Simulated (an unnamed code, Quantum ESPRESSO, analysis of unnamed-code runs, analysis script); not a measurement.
Computed results, one entry a study.

### O_P in AlP (F-43m): levels and formation energies (Quantum ESPRESSO)

The cell holds 54 atoms: 27 Al, 26 P and 1 O. Its edges and angles: a = 11.598 Å, b = 11.598 Å, c = 11.598 Å, α = 60.0°, β = 60.0°, γ = 60.0°. It derives from AlP (space group F-43m). Nearest the centre at fractional (0.417, 0.417, 0.417): O28 at 0.02 Å, Al27 at 2.10 Å, Al45 at 2.11 Å, Al33 at 2.11 Å, Al29 at 2.11 Å, P26 at 3.79 Å, P22 at 3.79 Å, P10 at 3.79 Å.

* method: Quantum ESPRESSO plane-wave DFT, PBEsol, GBRV 1.5 PBEsol potentials; relaxation of all atoms of a defect supercell (and 4 further levels or steps)
* program: Quantum ESPRESSO 7.5 and analysis script
* settings of one run: k points one point (1/4, 1/4, 1/4), cutoff 544.228 eV, 113 bands, valence P: 5.0, O: 6.0, Al: 3.0 e, potential kinds P: us, O: us, Al: us, pp set GBRV 1.5 PBEsol, ecut scale 0.9, cell from relaxed with Quantum ESPRESSO at this level in an earlier run
* cost: 6 runs, 22 min in all on 4 MPI ranks of AMD EPYC 7R43, shared host (the runs of this entry)
* notes: The program’s warnings: negative rho and the system is metallic, specify occupations. Keep in mind: PBEsol makes the gap too small and tends to spread out bound carriers; force components of up to 0.11 eV/Å remain in a run at the final settings.
* gap of the host: 1.45 eV
* formation energy at charge plus 1, Fermi level at the valence top, the exchanged atoms from their elements: -2.44 eV
* formation energy at charge 0, Fermi level at the valence top, the exchanged atoms from their elements: -1.12 eV
* formation energy at charge minus 1, Fermi level at the valence top, the exchanged atoms from their elements: 0.32 eV

With Quantum ESPRESSO, O_P has (+1/0) at 1.31 and (0/−1) at 1.44 eV from the valence top, in doubt (see the remarks), in a gap of 1.45 eV (charges −1 to +1 were run). The largest correction, 0.179 eV at charge −1, is 0.186 eV from the point charge and -0.007 eV from the shift.

[Hosts, paths, dates, database ids (printed as entryN), source tags and the programs' standing remarks are cut or masked in the printed files.]
